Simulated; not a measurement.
**Zhiqinite (Fddd), TiSi2 (72 atoms) in motion**

How do the atoms of Zhiqinite (Fddd), TiSi2 (72 atoms) move, and what local order do they keep?

Method: Kohn-Sham DFT, LDA, PAW (set soft_2), plane waves.

The database entry behind the starting cell is an old determination (1939), so it need not match the best structure at ambient conditions.

**1. The structure**

The cell holds 72 atoms: 24 Ti and 48 Si. Cell: a = 14.319 Å, b = 8.236 Å, c = 8.523 Å, α = 90.0°, β = 90.0°, γ = 90.0°. It derives from TiSi2 (Fddd), repeated 3×1×1. TiSi2, space group Fddd, structure from the Crystallography Open Database, 3 x 1 x 1 conventional cells; every coordinate displaced by a Gaussian of 0.06 Å.

**2. Dynamics at 300 K**

A Nosé–Hoover thermostat steers the temperature while disturbing the dynamics little. The time step is 2.0 fs.

input.yaml

```yaml
crystal:
  lattice:
    - [14.319, 0.0, 0.0]
    - [0.0, 8.236, 0.0]
    - [0.0, 0.0, 8.523]
  atoms:
    - { symbol: Ti, position: [0.24474, 0.25387, 0.25648] }
    - { symbol: Ti, position: [0.08873, 0.75132, 0.2396] }
    - { symbol: Ti, position: [0.08211, 0.24631, 0.74464] }
    - { symbol: Ti, position: [0.2518, 0.7519, 0.7556] }
    - { symbol: Ti, position: [0.16381, 0.99635, 0.01276] }
    - { symbol: Ti, position: [0.99575, 0.4944, 0.00644] }
    - { symbol: Ti, position: [0.00027, 0.01297, 0.51401] }
    - { symbol: Ti, position: [0.16493, 0.51266, 0.49057] }
    - { symbol: Si, position: [0.25164, 0.58675, 0.26014] }
    - { symbol: Si, position: [0.08384, 0.42131, 0.25052] }
    - { symbol: Si, position: [0.08126, 0.58315, 0.74402] }
    - { symbol: Si, position: [0.24136, 0.40906, 0.75861] }
    - { symbol: Si, position: [0.1658, 0.66921, 0.00664] }
    - { symbol: Si, position: [0.00581, 0.83758, 0.0025] }
    - { symbol: Si, position: [0.00532, 0.66045, 0.50567] }
    - { symbol: Si, position: [0.16743, 0.84062, 0.50401] }
    - { symbol: Si, position: [0.25503, 0.08741, 0.75425] }
    - { symbol: Si, position: [0.08568, 0.91699, 0.74961] }
    - { symbol: Si, position: [0.08025, 0.08256, 0.25766] }
    - { symbol: Si, position: [0.24388, 0.92483, 0.24662] }
    - { symbol: Si, position: [0.15974, 0.1709, 0.4992] }
    - { symbol: Si, position: [0.99835, 0.32732, 0.5077] }
    - { symbol: Si, position: [0.00806, 0.16847, 0.99921] }
    - { symbol: Si, position: [0.16685, 0.34116, 0.001] }
    - { symbol: Ti, position: [0.58156, 0.26396, 0.24851] }
    - { symbol: Ti, position: [0.41542, 0.74859, 0.2502] }
    - { symbol: Ti, position: [0.40695, 0.24375, 0.75675] }
    - { symbol: Ti, position: [0.58601, 0.75171, 0.7424] }
    - { symbol: Ti, position: [0.50183, 0.00046, 0.01116] }
    - { symbol: Ti, position: [0.32585, 0.50584, 0.00481] }
    - { symbol: Ti, position: [0.32981, 0.99559, 0.50918] }
    - { symbol: Ti, position: [0.50621, 0.50068, 0.49938] }
    - { symbol: Si, position: [0.5919, 0.58368, 0.26574] }
    - { symbol: Si, position: [0.41936, 0.41361, 0.24665] }
    - { symbol: Si, position: [0.41798, 0.57673, 0.74878] }
    - { symbol: Si, position: [0.57995, 0.42396, 0.759] }
    - { symbol: Si, position: [0.4955, 0.65878, 0.99112] }
    - { symbol: Si, position: [0.33578, 0.8445, 0.99793] }
    - { symbol: Si, position: [0.33609, 0.66386, 0.49974] }
    - { symbol: Si, position: [0.49423, 0.83654, 0.50338] }
    - { symbol: Si, position: [0.5896, 0.08354, 0.74663] }
    - { symbol: Si, position: [0.41709, 0.91672, 0.74382] }
    - { symbol: Si, position: [0.41381, 0.08136, 0.24435] }
    - { symbol: Si, position: [0.58408, 0.93395, 0.24895] }
    - { symbol: Si, position: [0.49512, 0.15511, 0.51312] }
    - { symbol: Si, position: [0.33581, 0.32749, 0.49971] }
    - { symbol: Si, position: [0.32651, 0.17216, 0.99838] }
    - { symbol: Si, position: [0.4997, 0.32911, 0.99507] }
    - { symbol: Ti, position: [0.91478, 0.25217, 0.24587] }
    - { symbol: Ti, position: [0.74709, 0.74301, 0.25974] }
    - { symbol: Ti, position: [0.7487, 0.24716, 0.75957] }
    - { symbol: Ti, position: [0.91662, 0.75536, 0.74751] }
    - { symbol: Ti, position: [0.83167, 0.00953, 0.99767] }
    - { symbol: Ti, position: [0.66945, 0.49424, 0.99608] }
    - { symbol: Ti, position: [0.67218, 0.00241, 0.50252] }
    - { symbol: Ti, position: [0.83817, 0.51407, 0.49781] }
    - { symbol: Si, position: [0.91404, 0.57644, 0.24224] }
    - { symbol: Si, position: [0.7544, 0.42094, 0.24814] }
    - { symbol: Si, position: [0.74449, 0.57775, 0.7499] }
    - { symbol: Si, position: [0.91645, 0.40491, 0.73578] }
    - { symbol: Si, position: [0.83339, 0.66442, 0.00391] }
    - { symbol: Si, position: [0.66765, 0.84098, 0.99009] }
    - { symbol: Si, position: [0.66998, 0.68317, 0.51091] }
    - { symbol: Si, position: [0.842, 0.83784, 0.49611] }
    - { symbol: Si, position: [0.91791, 0.0961, 0.7572] }
    - { symbol: Si, position: [0.75208, 0.92619, 0.75072] }
    - { symbol: Si, position: [0.74075, 0.09066, 0.25392] }
    - { symbol: Si, position: [0.91799, 0.92468, 0.25747] }
    - { symbol: Si, position: [0.84041, 0.15312, 0.50178] }
    - { symbol: Si, position: [0.66985, 0.33199, 0.49447] }
    - { symbol: Si, position: [0.67009, 0.15759, 0.00556] }
    - { symbol: Si, position: [0.83518, 0.33147, 0.99769] }
kpoints:
  mp_grid: { grid: [1, 1, 1] }
hamiltonian:
  xc: lda
scf:
  occupations: { method: gaussian, width: 0.025 }
output:
  forces: true
md:
  timestep: 2.0
  n_steps: 80
  ensemble: nvt_nose_hoover
  temperature: 300
  initial_velocities: maxwell_boltzmann
  seed: 9982
```

Run with:

```sh
$ dft run input.yaml --threads 8 --pin off --max-ram 15872MiB --backend cpu --events-out ev --progress --plain --runs-dir out
```

The log of the run:

```text
Warning: md: disabling space-group detection — thermal motion breaks the input geometry's symmetry, so no spatial operation reduces the k-mesh or symmetrises the density; time reversal is kept, so that k and −k are solved as one point where they differ and the mesh holds both, and exact exchange and, on two spinor components, a DFT+U term hold to it where the run has them: [...]
Engine: dft, aarch64-unknown-linux-gnu
Pseudopotentials: kind: paw
Pseudopotential: Ti, paw, valence charge 12, recommended cutoff 420 eV (normal), Ti.paw
Pseudopotential: Si, paw, valence charge 4, recommended cutoff 420 eV (normal), Si.paw
[... 3 lines on functional and potentials left out ...]
Crystal: 72 atoms, lattice volume = 1005.128 Å³
Basis set: ecut = 420 eV, 19645 PW (Γ)
Bands: 312, of which v1, the nominal top of the filled ones, is band 240 counted from 1 (239 counted from 0)
Symmetry: 1 space group operations
k-points: 1
[... 7 lines on functional and potentials left out ...]
Initial density: superposition of atomic densities (neutral atoms: chi_scale 0, normalization atom), corrected by the library's trained network
Initial wavefunctions: pseudopotential atomic-orbital guess
Functional: x = slater, c = lda
SCF iter   1: F=—  HF=-88068.089303 eV  |F-HF|=—  |Δ(HF+E_count)|=         —  Δρ=1.15e-2  dr2=1.59e0  ethr=1.77e-3  ⟨swp⟩=6.0  Hψ=1380  notcnv=0  defer=15
preconditioner: auto → Resta (q_TF=auto, 2.412 Å⁻¹)  ε∞=10.7  [insulator: Δε(μ)=0.066 eV  Ē_g=6.379 eV  σ=0.025 eV  W_gap=0.94  n_scr=234 (ndim 8)  ℏωp=19.9 eV  f_vac=0.000  D(μ)=15.88/eV (n_scr^D=78)  ε∞_Penn≈10.7]
SCF iter   2: F=—  HF=-88067.821080 eV  |F-HF|=—  |Δ(HF+E_count)|=   2.68e-1  Δρ=6.00e-3  dr2=3.44e-1  ethr=3.31e-4  ⟨swp⟩=2.0  Hψ=369  notcnv=0  defer=61
SCF iter   3: F=—  HF=-88067.741576 eV  |F-HF|=—  |Δ(HF+E_count)|=   7.95e-2  Δρ=1.07e-3  dr2=1.28e-2  ethr=7.18e-5  ⟨swp⟩=3.0  Hψ=392  notcnv=0  defer=61
SCF iter   4: F=—  HF=-88067.738836 eV  |F-HF|=—  |Δ(HF+E_count)|=   2.74e-3  Δρ=2.68e-4  dr2=6.20e-4  ethr=2.66e-6  ⟨swp⟩=2.0  Hψ=363  notcnv=0  defer=61
SCF iter   5: F=—  HF=-88067.738745 eV  |F-HF|=—  |Δ(HF+E_count)|=   9.12e-5  Δρ=5.52e-5  dr2=2.53e-5  ethr=1.29e-7  ⟨swp⟩=2.0  Hψ=382  notcnv=0  defer=61
SCF iter   6: F=—  HF=-88067.739341 eV  |F-HF|=—  |Δ(HF+E_count)|=   5.97e-4  Δρ=1.34e-5  dr2=1.86e-6  ethr=5.28e-9  ⟨swp⟩=3.0  Hψ=459  notcnv=0  defer=61
SCF iter   7: F=—  HF=-88067.739341 eV  |F-HF|=—  |Δ(HF+E_count)|=   2.12e-7  Δρ=4.61e-6  dr2=2.74e-7  ethr=3.87e-10  ⟨swp⟩=2.0  Hψ=336  notcnv=0  defer=61
SCF iter   8: F=-88067.739341 eV  HF=-88067.739341 eV  |F-HF|=1.31e-8  |Δ(HF+E_count)|=   2.67e-8  Δρ=1.13e-6  dr2=1.71e-8  ethr=1.50e-11  ⟨swp⟩=3.0  Hψ=796  notcnv=0
SCF 1 converged in 8 iterations: F = -88067.739341 eV  dr2 = 1.71e-8
  greatest PAW one-centre occupation: 0.999 electrons in one spin orbital (limit 2), on the Ti atom at site 49 (counted from 0), in its partial waves of l = 0
md step     0: t =     0.00 fs  T =   300.0 K  F+E_penalty+E_count = -88067.73934105 eV  E_kin = 2.753238 eV  conserved = -88064.98610307 eV  (8 SCF iters)
[...]
md step     1: t =     2.00 fs  T =   299.3 K  F+E_penalty+E_count = -88067.73248127 eV  E_kin = 2.746382 eV  conserved = -88064.98609966 eV  (6 SCF iters)
[...]
md step     2: t =     4.00 fs  T =   303.9 K  F+E_penalty+E_count = -88067.77570861 eV  E_kin = 2.789347 eV  conserved = -88064.98636320 eV  (6 SCF iters)
md step     3: t =     6.00 fs  T =   313.6 K  F+E_penalty+E_count = -88067.86471236 eV  E_kin = 2.877818 eV  conserved = -88064.98686282 eV  (7 SCF iters)
md step     4: t =     8.00 fs  T =   327.3 K  F+E_penalty+E_count = -88067.99135726 eV  E_kin = 3.003632 eV  conserved = -88064.98754738 eV  (8 SCF iters)
md step     5: t =    10.00 fs  T =   343.9 K  F+E_penalty+E_count = -88068.14460935 eV  E_kin = 3.155713 eV  conserved = -88064.98833802 eV  (4 SCF iters)
md step     6: t =    12.00 fs  T =   361.9 K  F+E_penalty+E_count = -88068.31167051 eV  E_kin = 3.321170 eV  conserved = -88064.98915870 eV  (4 SCF iters)
md step     7: t =    14.00 fs  T =   379.9 K  F+E_penalty+E_count = -88068.47917197 eV  E_kin = 3.486501 eV  conserved = -88064.98994039 eV  (3 SCF iters)
md step     8: t =    16.00 fs  T =   396.5 K  F+E_penalty+E_count = -88068.63429032 eV  E_kin = 3.638717 eV  conserved = -88064.99062666 eV  (4 SCF iters)
md step     9: t =    18.00 fs  T =   410.4 K  F+E_penalty+E_count = -88068.76568758 eV  E_kin = 3.766307 eV  conserved = -88064.99117247 eV  (3 SCF iters)
md step    10: t =    20.00 fs  T =   420.6 K  F+E_penalty+E_count = -88068.86421052 eV  E_kin = 3.859957 eV  conserved = -88064.99155519 eV  (8 SCF iters)
md step    11: t =    22.00 fs  T =   426.4 K  F+E_penalty+E_count = -88068.92332618 eV  E_kin = 3.913019 eV  conserved = -88064.99176992 eV  (3 SCF iters)
md step    12: t =    24.00 fs  T =   427.3 K  F+E_penalty+E_count = -88068.93928807 eV  E_kin = 3.921703 eV  conserved = -88064.99182320 eV  (4 SCF iters)
md step    13: t =    26.00 fs  T =   423.3 K  F+E_penalty+E_count = -88068.91105214 eV  E_kin = 3.885001 eV  conserved = -88064.99173742 eV  (4 SCF iters)
md step    14: t =    28.00 fs  T =   414.5 K  F+E_penalty+E_count = -88068.84001906 eV  E_kin = 3.804451 eV  conserved = -88064.99153402 eV  (4 SCF iters)
md step    15: t =    30.00 fs  T =   401.4 K  F+E_penalty+E_count = -88068.72973771 eV  E_kin = 3.683832 eV  conserved = -88064.99122077 eV  (4 SCF iters)
md step    16: t =    32.00 fs  T =   384.5 K  F+E_penalty+E_count = -88068.58571658 eV  E_kin = 3.528954 eV  conserved = -88064.99079841 eV  (4 SCF iters)
md step    17: t =    34.00 fs  T =   364.8 K  F+E_penalty+E_count = -88068.41531331 eV  E_kin = 3.347499 eV  conserved = -88064.99027429 eV  (4 SCF iters)
md step    18: t =    36.00 fs  T =   343.1 K  F+E_penalty+E_count = -88068.22752754 eV  E_kin = 3.148774 eV  conserved = -88064.98966824 eV  (3 SCF iters)
md step    19: t =    38.00 fs  T =   320.7 K  F+E_penalty+E_count = -88068.03260959 eV  E_kin = 2.943289 eV  conserved = -88064.98901250 eV  (4 SCF iters)
md step    20: t =    40.00 fs  T =   298.8 K  F+E_penalty+E_count = -88067.84151209 eV  E_kin = 2.742183 eV  conserved = -88064.98834736 eV  (8 SCF iters)
md step    21: t =    42.00 fs  T =   278.6 K  F+E_penalty+E_count = -88067.66524508 eV  E_kin = 2.556570 eV  conserved = -88064.98771651 eV  (4 SCF iters)
md step    22: t =    44.00 fs  T =   261.2 K  F+E_penalty+E_count = -88067.51418399 eV  E_kin = 2.396846 eV  conserved = -88064.98716128 eV  (3 SCF iters)
md step    23: t =    46.00 fs  T =   247.6 K  F+E_penalty+E_count = -88067.39737884 eV  E_kin = 2.272004 eV  conserved = -88064.98672221 eV  (3 SCF iters)
[...]
md step    73: t =   146.00 fs  T =   305.9 K  F+E_penalty+E_count = -88068.57277752 eV  E_kin = 2.807535 eV  conserved = -88064.99085763 eV  (4 SCF iters)
md step    74: t =   148.00 fs  T =   304.7 K  F+E_penalty+E_count = -88068.57118064 eV  E_kin = 2.796396 eV  conserved = -88064.99082459 eV  (3 SCF iters)
md step    75: t =   150.00 fs  T =   302.8 K  F+E_penalty+E_count = -88068.56250817 eV  E_kin = 2.778628 eV  conserved = -88064.99073684 eV  (3 SCF iters)
md step    76: t =   152.00 fs  T =   300.3 K  F+E_penalty+E_count = -88068.54836235 eV  E_kin = 2.755842 eV  conserved = -88064.99060598 eV  (3 SCF iters)
md step    77: t =   154.00 fs  T =   297.5 K  F+E_penalty+E_count = -88068.53104267 eV  E_kin = 2.730336 eV  conserved = -88064.99044765 eV  (2 SCF iters)
md step    78: t =   156.00 fs  T =   294.7 K  F+E_penalty+E_count = -88068.51333652 eV  E_kin = 2.704891 eV  conserved = -88064.99027444 eV  (3 SCF iters)
md step    79: t =   158.00 fs  T =   292.3 K  F+E_penalty+E_count = -88068.49825197 eV  E_kin = 2.682497 eV  conserved = -88064.99010117 eV  (3 SCF iters)
[...]
md step    80: t =   160.00 fs  T =   290.5 K  F+E_penalty+E_count = -88068.48871562 eV  E_kin = 2.666041 eV  conserved = -88064.98995195 eV  (8 SCF iters)
SCF converged after 8 iterations
Free energy (F): -88068.488716 eV
Harris-Foulkes:  -88068.488716 eV  (|F-HF|=1.72e-8)
Internal energy: -88068.465830 eV  (E = F + TS)
E sigma→0 (E₀):  -88068.477273 eV
Entropy (-TS):   -0.022885 eV (-0.318 meV/atom)
Fermi energy:    12.797433 eV
--- Per-component energies (eV) ---
  E_band       = -2598.677338
  E_kinetic    = 8651.081937
  E_local      = -24563.578602  (includes V_loc(G=0)·N_el)
  E_nonlocal   = 1557.099023
  E_hartree    = 10668.097266
  E_xc         = -5052.800404
  E_vxc        = -5315.228408  (∫ρ·V_xc dr)
  E_paw        = -47311.260274  (= ΣΔE_a)
  E_vpaw       = -4264.248320  (= ΣTr[D̂ρ^β])
  E_aug_tail   = 0.002634  (compensation charges beyond the density's cutoff)
  E_ewald      = -32028.978093
  E_core_change = 11.870683  (= ΣΔE_core)
  E_smearing   = -0.022885  (= −TS)
  E_closure    = -0.000000  (closes the sum)
  Σ components = -88068.488716   (vs F -88068.488716, Δ=0.00e0)
--- Forces (eV/Å), atoms counted from 1 ---
  atom   1  Ti     0.67551392     0.32914034     0.19220536
  atom   2  Ti     0.55659274     0.26342968     1.36413494
  atom   3  Ti    -0.20189398    -0.77939315     0.39612383
  atom   4  Ti    -0.66495354    -0.52967489    -0.15133526
  atom   5  Ti    -0.08268458    -0.15789161    -1.12363522
  atom   6  Ti    -0.52470439     0.07197800    -0.11919006
  atom   7  Ti     0.19320794     1.16145561    -0.68580772
  atom   8  Ti     0.95162790    -0.16215989     0.05153920
  atom   9  Si    -0.19670729    -0.34793675    -0.44662952
  atom  10  Si     0.06079640    -0.00675244     0.91561961
  atom  11  Si     0.62792091     0.03204165     0.22058537
  atom  12  Si    -0.00667064    -0.06788335     0.29498972
  atom  13  Si     0.04822453     0.23224942    -0.78427661
  atom  14  Si    -0.27567297     0.00277554    -0.32031767
[...]
atom  71  Si     0.28372823    -0.31126292     0.34921290
  atom  72  Si     0.34604874    -0.15422890     0.44904543
  max |Σ_I F_I| component: 9.35e-5 eV/Å
--- MD trajectory: 80 steps, t = 0.0 → 160.0 fs ---
  final state: T = 290.5 K   F+E_penalty+E_count = -88068.48871562 eV   E_kin = 2.666041 eV
  conserved energy: peak-to-peak 5.724e-3 eV (7.949e-5 eV/atom) over 160.0 fs
```

The job ended after 2.8 min (8 threads of Arm Neoverse V2, shared host; peak memory 1.2 GiB; 20 min of CPU time).

The program notes that it switched symmetry off.

The trajectory, sampled:

```csv
time (fs),T (K),potential (meV/atom),conserved (meV/atom)
0.0,300,0.0,0.00
10.0,344,-5.6,-0.03
22.0,426,-16.4,-0.08
32.0,385,-11.8,-0.07
42.0,279,1.0,-0.02
54.0,242,5.1,-0.01
64.0,323,-5.9,-0.05
74.0,389,-14.9,-0.08
86.0,362,-12.7,-0.05
96.0,329,-9.6,-0.04
106.0,331,-11.0,-0.06
118.0,318,-10.7,-0.06
128.0,300,-9.3,-0.05
138.0,303,-10.7,-0.06
150.0,303,-11.4,-0.06
160.0,290,-10.4,-0.05
```

Mean square displacement from the first frame to the last: Ti 0.018 Å², Si 0.022 Å².

Table of mean square displacement by time lag:

```csv
time lag (fs),Si (Å²),Ti (Å²)
2.0,1.1e-4,7.5e-5
4.0,4.4e-4,3.0e-4
8.0,0.00173,0.00119
10.0,0.00267,0.00184
14.0,0.00511,0.00354
18.0,0.00817,0.00569
20.0,0.00988,0.00690
24.0,0.0136,0.00952
28.0,0.0175,0.0123
30.0,0.0194,0.0137
34.0,0.0233,0.0165
36.0,0.0251,0.0178
40.0,0.0286,0.0202
44.0,0.0316,0.0223
46.0,0.0329,0.0232
50.0,0.0351,0.0247
54.0,0.0368,0.0257
56.0,0.0374,0.0260
60.0,0.0381,0.0264
62.0,0.0383,0.0264
66.0,0.0383,0.0262
70.0,0.0378,0.0257
72.0,0.0375,0.0253
76.0,0.0366,0.0245
80.0,0.0355,0.0234
```

Over the second half of 160 fs the temperature averages 320 K, falling from about 352 to 300 K (means over the first and last quarter of that half). The conserved energy stays within 0.079 meV/atom, peak to peak. From first frame to last Si has the largest mean square displacement, 0.022 Å² at the end; the farthest move is 0.28 Å. The run spans 0.16 ps, too short for its means to be equilibrium values.

**3. Distances and neighbours late in the run**

The g(r) is a mean over the second half.

Density 4.12 g/cm³, 13.96 Å³ an atom.

Mean of 15 frames. g(r), total and by pair (bins of 0.2 Å):

```csv
r (Å),total,Si-Si,Si-Ti,Ti-Ti
2.30,0.07,0.11,0.06,0.00
2.50,2.85,2.12,4.30,0.00
2.70,3.83,2.78,5.84,0.00
2.90,1.13,0.95,1.58,0.06
3.10,1.14,1.70,0.00,3.46
3.30,0.99,1.49,0.00,2.96
3.50,0.02,0.03,0.00,0.05
3.70,0.00,0.00,0.00,0.00
3.90,0.01,0.00,0.02,0.00
4.10,1.07,0.76,1.64,0.00
4.30,1.57,1.20,2.34,0.01
4.50,1.25,1.26,1.35,0.78
4.70,1.82,2.67,0.06,5.53
4.90,1.25,1.85,0.00,3.89
5.10,0.08,0.14,0.01,0.08
5.30,0.92,0.69,1.37,0.00
5.50,2.25,1.70,3.35,0.00
5.70,0.89,0.68,1.31,0.07
5.90,0.48,0.70,0.01,1.47
6.10,0.15,0.22,0.03,0.36
6.30,0.76,0.59,1.11,0.00
6.50,1.77,1.48,2.33,0.70
6.70,1.26,1.61,0.51,2.83
6.90,0.32,0.49,0.01,0.91
7.10,0.50,0.39,0.74,0.01
7.30,2.43,1.85,3.53,0.35
7.50,1.31,1.65,0.72,2.40
7.70,0.66,0.94,0.05,1.89
```

(Continued in part 2 of 2.)

[Logs are printed without paths, hosts, clocks, repeated set-up lines and the standing remarks that a program may print on its own settings, such as how far it seeks lower states.]

[Hosts, paths, dates, database ids (printed as entryN), source tags and the programs' standing remarks are cut or masked in the printed files.]
